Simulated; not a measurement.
# Quasi-harmonic thermodynamics of Mg3Sb2 (P-3m1)

How much does Mg3Sb2 expand with temperature?

Program: an electronic-structure code. Level of theory: DFT PBE, scalar-relativistic, plane waves, PAW; PAW set soft_1, in the first sound run; inputs show where later runs differ. Results are calculated unless marked as measured.

This is a report of a sequence of runs, with most program output left out.

The database entry behind the starting cell differs from later determinations by our own check (about 0.5 % long), so it need not match the best structure at ambient conditions.

In doubt: the dispersion correction can have small steps in the geometry for these elements (step 6), which bears on fits and elastic values.

### Step 1. Starting point

It takes space group P-3m1 (No. 164, trigonal). Conventional cell: a = 4.582 Å, b = 4.582 Å, c = 7.244 Å, α = 90.00°, β = 90.00°, γ = 120.00°. Nearest to Mg lie 4 Sb at 2.82 to 2.86 Å. Nearest to Mg lie 6 Sb at 3.15 Å. Nearest to Sb lie 7 Mg at 2.82 to 3.15 Å. Farther neighbours are not listed.

### Step 2. A first coarse run

A cheap single point shows whether the cell is a metal or an insulator and how far it is from rest; that sets the k-mesh and the occupations of what follows.

Input file input.yaml:

```yaml
crystal:
  lattice:
    - [4.582, 0.0, 0.0]
    - [-2.291, 3.9681284001, 0.0]
    - [0.0, 0.0, 7.244]
  atoms:
    - { symbol: Mg, position: [0.3333333333, 0.6666666667, 0.63] }
    - { symbol: Mg, position: [0.6666666667, 0.3333333333, 0.37] }
    - { symbol: Mg, position: [0.0, 0.0, 0.0] }
    - { symbol: Sb, position: [0.3333333333, 0.6666666667, 0.235] }
    - { symbol: Sb, position: [0.6666666667, 0.3333333333, 0.765] }
kpoints:
  mp_grid: { grid: [6, 6, 4] }
hamiltonian:
  xc: pbe
  pseudopotentials: { kind: paw, paw: { folder: soft_1 } }
scf:
  occupations: { method: gaussian, width: 0.1 }
  lower_state_search: "off"
output:
  forces: true
  stress: true
  eigenvalues: true
```

Command:

```sh
> dft run input.yaml --threads 8 --pin off --max-ram 16384MiB --backend cpu --events-out ev --progress --plain --runs-dir out
```

Elapsed: 0.87 s, on 8 threads of Arm Neoverse V2, shared host; peak memory 0.52 GiB; 5.6 s of CPU time.

Numbers from this step:

```
pressure          : 0.9010 GPa
volume per atom   : 26.34 Å³/atom
gap on the k-mesh : 0.2890 eV
```

Force by atom:

```tsv
atom	x (eV/Å)	y (eV/Å)	z (eV/Å)	size
Mg1	0.000	0.000	0.154	0.154
Mg2	0.000	0.000	-0.154	0.154
Mg3	0.000	0.000	0.000	0.000
Sb4	0.000	0.000	-0.476	0.476
Sb5	0.000	0.000	0.476	0.476
```

The start is under 0.90 GPa at this level and looks like an insulator or semiconductor on this mesh.

### Step 3. Relaxation

Phonons are second derivatives about a minimum, so cell and atoms are relaxed first, inside the symmetry of the start.

input.yaml, the sections that differ from step 2:

```yaml
kpoints:
  mp_grid: { grid: [9, 9, 6] }
scf:
  occupations: { method: gaussian, width: 0.01 }
  lower_state_search: "off"
relax:
  adjacent_minimum: "off"
  f_tol: 0.005
  max_steps: 80
  cell: { stress_tol: 0.05 }
# crystal, hamiltonian, output: as in step 2
```

The job ended after 9.6 s (8 threads; peak memory 0.66 GiB).

Relaxation path:

```tsv
step	energy less that of the first step (eV)	largest force component (eV/Å)	pressure (GPa)	volume (Å³)
1	0.0000	0.4783	0.90	131.71
2	-0.0107	0.3684	-0.46	133.59
3	-0.0369	0.0287	-0.06	133.15
4	-0.0371	0.0040	0.02	132.95
5*	-0.0372	0.0040	0.02	132.95
```

Relaxation steps marked * repeat the geometry before them on a plane-wave basis chosen anew for their cell, so energy and pressure can jump there.

The run keeps the 12 symmetry operations that it works with, so distortions that break them were not tested.

```tsv
conventional cell, symmetrised	before	after	change
a (Å)	4.582	4.594	+0.3 %
b (Å)	4.582	4.594	+0.3 %
c (Å)	7.244	7.274	+0.4 %
volume (Å³/atom)	26.34	26.59	+0.9 %
```

The atoms that moved most (Å, as changes of fractional coordinates times the final cell):

```tsv
atom	dx	dy	dz	length
Sb5	0.000	0.000	0.068	0.068
Sb4	0.000	0.000	-0.068	0.068
Mg1	0.000	0.000	0.014	0.014
Mg2	0.000	0.000	-0.014	0.014
```

This step gave:

```
pressure          : 0.01946 GPa
gap on the k-mesh : 0.1185 eV
volume per atom   : 26.59 Å³/atom
```

The relaxation ends with a largest force component of 0.0040 eV/Å and a pressure of 0.02 GPa.

### Step 4. Relaxing to small residual forces and stress

The relaxation is repeated with tighter thresholds on force and stress, since phonons are sensitive to what is left; a change of mesh or smearing in the input moves the cell too.

input.yaml, the sections that differ from step 3:

```yaml
crystal:
  lattice:
    - [4.5941355871, 0.0, 0.0]
    - [-2.2970677935, 3.9786381268, 0.0]
    - [0.0, 0.0, 7.2736021921]
  atoms:
    - { symbol: Mg, position: [0.3333333333, 0.6666666667, 0.6319872917] }
    - { symbol: Mg, position: [0.6666666667, 0.3333333333, 0.3680127083] }
    - { symbol: Mg, position: [0.0, 0.0, 0.0] }
    - { symbol: Sb, position: [0.3333333333, 0.6666666667, 0.2256187785] }
    - { symbol: Sb, position: [0.6666666667, 0.3333333333, 0.7743812215] }
kpoints:
  mp_grid: { grid: [10, 10, 6] }
relax:
  adjacent_minimum: "off"
  f_tol: 0.001
  max_steps: 60
  cell: { stress_tol: 0.01 }
# hamiltonian, scf, output: as in step 3
```

Elapsed: 8.7 s, on 8 threads; peak memory 0.69 GiB; 65 s of CPU time.

Little changed from the start: no atom moved by 0.005 Å and no cell edge by 0.1 %.

This step gave:

```yaml
pressure: -9.06e-4 GPa
gap_on_the_k_mesh: 0.1082 eV
volume_per_atom: 26.61 Å³/atom
```

The residual pressure is -9.1e-4 GPa, small enough for phonons.

### Step 5. A new level, relaxed again

The functional, the potentials or the cutoff change, so the crystal is relaxed again at the new setting.

This step: DFT PBE+D3(BJ), scalar-relativistic, plane waves, PAW; PAW set soft_1.

input.yaml, the sections that differ from step 4:

```yaml
crystal:
  lattice:
    - [4.5955676688, 0.0, 0.0]
    - [-2.2977838344, 3.979878346, 0.0]
    - [0.0, 0.0, 7.2732834115]
  atoms:
    - { symbol: Mg, position: [0.3333333333, 0.6666666667, 0.6321870513] }
    - { symbol: Mg, position: [0.6666666667, 0.3333333333, 0.3678129487] }
    - { symbol: Mg, position: [0.0, 0.0, 0.0] }
    - { symbol: Sb, position: [0.3333333333, 0.6666666667, 0.2257407506] }
    - { symbol: Sb, position: [0.6666666667, 0.3333333333, 0.7742592494] }
hamiltonian:
  xc: pbe
  dispersion: d3bj
  pseudopotentials: { kind: paw, paw: { folder: soft_1 } }
# kpoints, scf, output, relax: as in step 4
```

Run time: 11 s. Hardware: 8 threads; peak memory 0.69 GiB.

Step by step:

```tsv
step	energy less that of the first step (eV)	largest force component (eV/Å)	pressure (GPa)	volume (Å³)
1	0.0000	0.0024	-2.18	133.03
2	-0.0456	0.0019	0.54	124.93
3	-0.0478	0.0012	-0.04	126.47
4	-0.0478	0.0008	0.00	126.35
5*	-0.0474	0.0008	0.00	126.35
```

Relaxation steps marked * repeat the geometry before them on a plane-wave basis chosen anew for their cell, so energy and pressure can jump there.

The run keeps the 12 symmetry operations that it works with, so distortions that break them were not tested.

```tsv
conventional cell, symmetrised	before	after	change
a (Å)	4.596	4.519	-1.7 %
b (Å)	4.596	4.519	-1.7 %
c (Å)	7.273	7.143	-1.8 %
volume (Å³/atom)	26.61	25.27	-5.0 %
```

The atoms that moved most (Å, as changes of fractional coordinates times the final cell):

```tsv
atom	dx	dy	dz	length
Sb4	0.000	0.000	-0.018	0.018
Sb5	0.000	0.000	0.018	0.018
Mg1	0.000	0.000	-0.005	0.005
Mg2	0.000	0.000	0.005	0.005
```

This step gave:

| Item | Value |
| --- | --- |
| pressure | -3.07e-4 GPa |
| gap on the k-mesh | 0.1509 eV |
| volume per atom | 25.27 Å³/atom |

The residual pressure is -3.1e-4 GPa, small enough for phonons.

### Step 6. Phonons on strained cells

Thermal expansion follows from how the free energy of the vibrations (and of the electrons in a metal) changes with strain, so the program makes strained cells, their phonons and a fit in one run.

input.yaml, the sections that differ from step 5:

```yaml
crystal:
  lattice:
    - [4.5194867882, 0.0, 0.0]
    - [-2.2597433941, 3.9139903706, 0.0]
    - [0.0, 0.0, 7.1425220611]
  atoms:
    - { symbol: Mg, position: [0.3333333333, 0.6666666667, 0.6314496408] }
    - { symbol: Mg, position: [0.6666666667, 0.3333333333, 0.3685503592] }
    - { symbol: Mg, position: [0.0, 0.0, 0.0] }
    - { symbol: Sb, position: [0.3333333333, 0.6666666667, 0.2231796283] }
    - { symbol: Sb, position: [0.6666666667, 0.3333333333, 0.7768203717] }
output:
  eigenvalues: true
phonons:
  method: dfpt
  qmesh: [2, 2, 1]
  temperatures: { t_max: 800.0, t_step: 50 }
  thermal_expansion: {}
# kpoints, hamiltonian, scf: as in step 5
# relax: removed
```

Wall time 37 min (8 threads); peak memory 3.3 GiB.

This step gave:

| Quantity | Value |
| --- | --- |
| pressure | -7.32e-4 GPa |
| gap on the k-mesh | 0.1511 eV |
| volume expansion coefficient at 298 K | 53.06 1e-6/K |
| C_P at 298 K | 24.19 J/mol-atom/K |
| entropy at 298 K | 37.19 J/mol-atom/K |
| isothermal bulk modulus at 298 K | 42.73 GPa |
| Grüneisen parameter at 298 K | 1.484 |
| volume at 298 K | 25.69 Å³/atom |
| principal linear expansion coefficients at 298 K | 15.54, 15.54, 21.97 1e-6/K |

Strained cells of the study; zero-point energy where phonons were solved; the pressures are stresses at a fixed cutoff and can carry an offset from the finite basis. Expansion cells, by row:

```tsv
cell	|a| (Å)	|b| (Å)	|c| (Å)	V (Å³/atom)	E - E_lowest (meV/atom)	pressure, compression positive (GPa)	gap (eV)	zero-point energy (meV/atom)
1	4.519	4.519	7.143	25.27	0	-0.008	0.1511	-
2	4.556	4.556	7.2	25.88	2.091	-1.08	0.1282	-
3	4.484	4.484	7.086	24.67	2.161	1.178	0.1726	-
4	4.497	4.497	7.213	25.27	0.75	0.026	0.2381	-
5	4.542	4.542	7.073	25.27	0.738	-0.035	0.06443	-
6	4.52	4.52	7.143	25.27	0	-0.017	0.1506	28.95
7	4.542	4.542	7.178	25.66	0.847	-0.7	0.1364	28.28
8	4.509	4.509	7.178	25.27	0.182	-0.001	0.1941	28.97
9	4.559	4.559	7.233	26.04	3.331	-1.335	0.1435	27.62
10	4.579	4.579	7.279	26.44	7.375	-1.932	0.1382	26.95
11	4.599	4.599	7.325	26.84	12.93	-2.488	0.1319	26.29
12	4.573	4.573	7.203	26.09	3.819	-1.429	0.1016	27.51
13	4.585	4.585	7.356	26.79	12.56	-2.4	0.1718	26.39
14	4.475	4.475	7.072	24.53	3.358	1.485	0.1773	-
15	4.497	4.497	7.107	24.9	0.818	0.71	0.1642	-
16	4.631	4.631	7.398	27.48	24.55	-3.285	0.12	-
17	4.532	4.532	7.294	25.95	3.529	-1.14	0.2284	-
18	4.587	4.587	7.173	26.14	4.689	-1.52	0.06024	-
```

Quasi-harmonic; a, b, c are the run's own cell vectors. Expansion, by row:

```tsv
T (K)	a (Å)	b (Å)	c (Å)	alpha (deg)	beta (deg)	gamma (deg)	cell volume (Å³/cell)	alpha_a (1e-6/K)	alpha_b (1e-6/K)	alpha_c (1e-6/K)	alpha_V (1e-6/K)	C_P (J/mol-atom/K)	C_V (J/mol-atom/K)	S (J/mol-atom/K)	B_T (GPa)	B_S (GPa)	Grueneisen	extrapolation	fit error (1e-6/K)
0	4.529	4.529	7.156	90	90	120	127.1	0	0	0	0	0	0	0	46.22	46.22	-	0	0
50	4.529	4.529	7.157	90	90	120	127.1	2.51	2.51	8.85	13.87	8.713	8.706	5.256	46.07	46.11	1.124	0	0.24
100	4.53	4.53	7.162	90	90	120	127.3	8.58	8.58	15.83	33	16.7	16.63	14.03	45.56	45.77	1.386	0	0.29
150	4.533	4.533	7.168	90	90	120	127.5	11.86	11.86	18.74	42.46	20.58	20.39	21.64	44.91	45.32	1.436	0	0.3
200	4.536	4.536	7.175	90	90	120	127.8	13.62	13.62	20.24	47.47	22.48	22.17	27.85	44.21	44.82	1.457	0	0.3
250	4.539	4.539	7.183	90	90	120	128.1	14.74	14.74	21.22	50.7	23.54	23.11	32.99	43.47	44.28	1.472	0	0.32
298.1	4.542	4.542	7.19	90	90	120	128.5	15.54	15.54	21.97	53.06	24.19	23.64	37.19	42.73	43.74	1.484	0	0.37
300	4.542	4.542	7.191	90	90	120	128.5	15.57	15.57	22	53.14	24.21	23.66	37.34	42.7	43.71	1.485	0	0.37
350	4.546	4.546	7.199	90	90	120	128.8	16.28	16.28	22.69	55.24	24.69	24	41.11	41.91	43.12	1.497	0	0.43
400	4.55	4.55	7.207	90	90	120	129.2	16.93	16.93	23.36	57.21	25.06	24.22	44.44	41.08	42.5	1.51	0	0.47
450	4.554	4.554	7.215	90	90	120	129.6	17.56	17.56	24.04	59.15	25.37	24.39	47.41	40.23	41.86	1.523	0	0.51
500	4.558	4.558	7.224	90	90	120	130	18.19	18.19	24.76	61.14	25.66	24.5	50.09	39.35	41.2	1.537	0	0.54
550	4.562	4.562	7.233	90	90	120	130.4	18.84	18.84	25.54	63.22	25.92	24.6	52.55	38.44	40.51	1.551	0	0.59
600	4.566	4.566	7.243	90	90	120	130.8	19.52	19.52	26.4	65.44	26.19	24.67	54.82	37.49	39.79	1.567	0	0.67
650	4.571	4.571	7.252	90	90	120	131.2	20.25	20.25	27.36	67.85	26.46	24.73	56.92	36.51	39.05	1.583	0	0.8
700	4.575	4.575	7.263	90	90	120	131.7	21.02	21.02	28.44	70.47	26.74	24.78	58.9	35.49	38.29	1.6	0	0.99
750	4.58	4.58	7.273	90	90	120	132.1	21.85	21.85	29.67	73.36	27.04	24.83	60.75	34.43	37.49	1.619	0	1.25
800	4.585	4.585	7.284	90	90	120	132.6	22.75	22.75	31.08	76.58	27.37	24.87	62.51	33.32	36.67	1.639	0	1.6
```

Table of expansion coefficient by temperature; values in 1e-6/K:

```tsv
temperature (K)	volume	principal 1	principal 3
0	0	0	0
50	13.9	2.51	8.85
100	33	8.58	15.8
150	42.5	11.9	18.7
200	47.5	13.6	20.2
250	50.7	14.7	21.2
298	53.1	15.5	22.0
300	53.1	15.6	22
350	55.2	16.3	22.7
400	57.2	16.9	23.4
450	59.1	17.6	24.0
500	61.1	18.2	24.8
550	63.2	18.8	25.5
600	65.4	19.5	26.4
650	67.8	20.2	27.4
700	70.5	21.0	28.4
750	73.4	21.9	29.7
800	76.6	22.8	31.1
```

At 298 K the volume expansion is 53.1 × 10⁻⁶/K and B_T is 42.7 GPa. The program raised the cutoff to 487.2 eV by itself: with no cutoff typed, the study takes about 1.16 times the default for its relaxations and scales it with the volume for the phonons.

### Step 7. Results

| Quantity | Value |
| --- | --- |
| settings of these figures | PBE+D3(BJ), 487.2 eV, k 10×10×6, q 2×2×1 |
| volume expansion coefficient at 298 K | 53.06 1e-6/K |
| C_P at 298 K | 24.19 J/mol-atom/K |
| entropy at 298 K | 37.19 J/mol-atom/K |
| isothermal bulk modulus at 298 K | 42.73 GPa |
| Grüneisen parameter at 298 K | 1.484 |
| volume at 298 K | 25.69 Å³/atom |
| principal linear expansion coefficients at 298 K | 15.54, 15.54, 21.97 1e-6/K |

What this shows: Near room temperature Mg3Sb2 expands by 53.1 × 10⁻⁶/K in volume by PBE+D3(BJ), with C_P = 24.2 J/(mol K) per mole of atoms and B_T = 42.7 GPa. The expansion is anisotropic: the principal values at 298 K run from 15.5 to 22.0 × 10⁻⁶/K. Between 298.15 and 800 K the bulk modulus falls by 22 % and the Grüneisen parameter grows; in this range the quasi-harmonic approximation, which lacks anharmonicity at fixed volume, tends to overshoot. C_P at room temperature is 97 % of the classical 3R an atom; C_V is 95 %, and the rest is expansion work. The log notes that a few bands missed the eigensolver's threshold in the phonon runs. The program warned that the phonons of some cells were interpolated without the dipole term. The dispersion term is taken with its C6 weights frozen at the crystal at rest, in the force constants and, in the expansion study, in the energies too.

[Logs are printed without paths, hosts, clocks, repeated set-up lines and the standing remarks that a program may print on its own settings, such as how far it seeks lower states.]

[Hosts, paths, dates, database ids (printed as entryN), source tags and the programs' standing remarks are cut or masked in the printed files.]

[A step with changed settings may run another functional than the one named; its input shows which.]

[Pressures of single members of a volume series are the stress at the run's cutoff; with an incomplete basis they can lie off −dE/dV of the same runs, and they are not shown converged.]
